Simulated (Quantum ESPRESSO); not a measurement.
Computed results, one entry a study.

```cif
data_w
_symmetry_space_group_name_H-M 'Im-3m'
_symmetry_Int_Tables_number 229
_cell_length_a 3.1319
_cell_length_b 3.1319
_cell_length_c 3.1319
_cell_angle_alpha 90.000
_cell_angle_beta 90.000
_cell_angle_gamma 90.000
_cell_volume 30.72
loop_
_atom_site_label
_atom_site_type_symbol
_atom_site_symmetry_multiplicity
_atom_site_Wyckoff_symbol
_atom_site_fract_x
_atom_site_fract_y
_atom_site_fract_z
_atom_site_occupancy
W1 W 2 a 0.00000 0.00000 0.00000 1
_calc_subject 'W (Tungsten): phonons and their coupling to the electrons'
_calc_method 'DFT LDA, scalar-relativistic, plane waves, PseudoDojo norm-conserving pseudopotentials'
_calc_program 'Quantum ESPRESSO 7.5'
_calc_settings_of_one_run 'cutoff 70 Ry, 16×16×16 k-mesh, Marzari-Vanderbilt occupations, smearing width 0.02 Ry, response threshold 1.00e-18, electron phonon on, 4×4×4 q-mesh'
_calc_notes 'These are harmonic frequencies at zero temperature: anharmonic shifts and linewidths and thermal expansion are left out. Spin-orbit coupling is left out, which can matter for the heavy elements here. In a metal the frequencies hang on the k mesh and the smearing, most of all near Kohn anomalies.'
_calc_space_group_after_relaxation 'Im-3m'
_calc_volume_per_atom '15.4 Å³'
_calc_q_mesh '4×4×4'
_calc_lowest_mode_on_the_q_mesh_acoustic_ones_at_the_zone_centre_apart '101.4 cm⁻¹'
_calc_zero_point_energy_per_atom '30.4 meV'
_calc_heat_capacity_at_300_k '23.7 J/(mol atoms K)'
_calc_vibrational_entropy_at_300_k '32.5 J/(mol atoms K)'
_calc_coupling_constant_for_broadenings_of_0p01_to_0p04_ry '0.33 to 0.43'
_calc_logarithmic_mean_frequency_over_the_same_range '227 to 229 K'
_calc_imaginary_modes_on_the_q_mesh 'none'
```

Wall times in the study that this comes from, which may hold more runs than are used here (LDA, W, 1 atom), on shared hosts:

| program | run | k-mesh | cutoff | q-mesh | hardware | runs | wall time |
| --- | --- | --- | --- | --- | --- | --- | --- |
| Quantum ESPRESSO's pw.x | SCF | 8×8×8 | 70 Ry | – | 4 MPI ranks of Arm Neoverse V1 | 1 | 1.8 s |
| Quantum ESPRESSO's pw.x | cell relaxation | 16×16×16 | 84 Ry | – | 4 MPI ranks of Arm Neoverse V1 | 1 | 34 s |
| Quantum ESPRESSO's pw.x | SCF | 16×16×16 | 70 Ry | – | 4 MPI ranks of Arm Neoverse V1 | 2 | 7.7 to 7.8 s each |
| Quantum ESPRESSO's pw.x | SCF | 32×32×32 | 70 Ry | – | 4 MPI ranks of Arm Neoverse V1 | 1 | 38 s |
| Quantum ESPRESSO's ph.x | phonons by linear response | 16×16×16 | 70 Ry | 4×4×4 | 4 MPI ranks of Arm Neoverse V1 | 1 | 47 min |
| Quantum ESPRESSO's q2r.x | real-space force constants | 16×16×16 | 70 Ry | 4×4×4 | 1 thread of Arm Neoverse V1 | 1 | 0.48 s |
| Quantum ESPRESSO's matdyn.x | phonon dispersion | 16×16×16 | 70 Ry | 4×4×4 | 1 thread of Arm Neoverse V1 | 1 | 0.47 s |
| Quantum ESPRESSO's matdyn.x | phonon density of states, Eliashberg function | 16×16×16 | 70 Ry | 4×4×4 | 1 thread of Arm Neoverse V1 | 1 | 40 s |

Each time is that of one step. Some steps read the files of earlier runs, which need not all be listed here.

[Host names and launcher messages were left out of these logs when they were recorded.]

[Logs are printed without paths, hosts, clocks, repeated set-up lines and the standing remarks that a program may print on its own settings, such as how far it seeks lower states.]

[Hosts, paths, dates, database ids (printed as entryN), source tags and the programs' standing remarks are cut or masked in the printed files.]
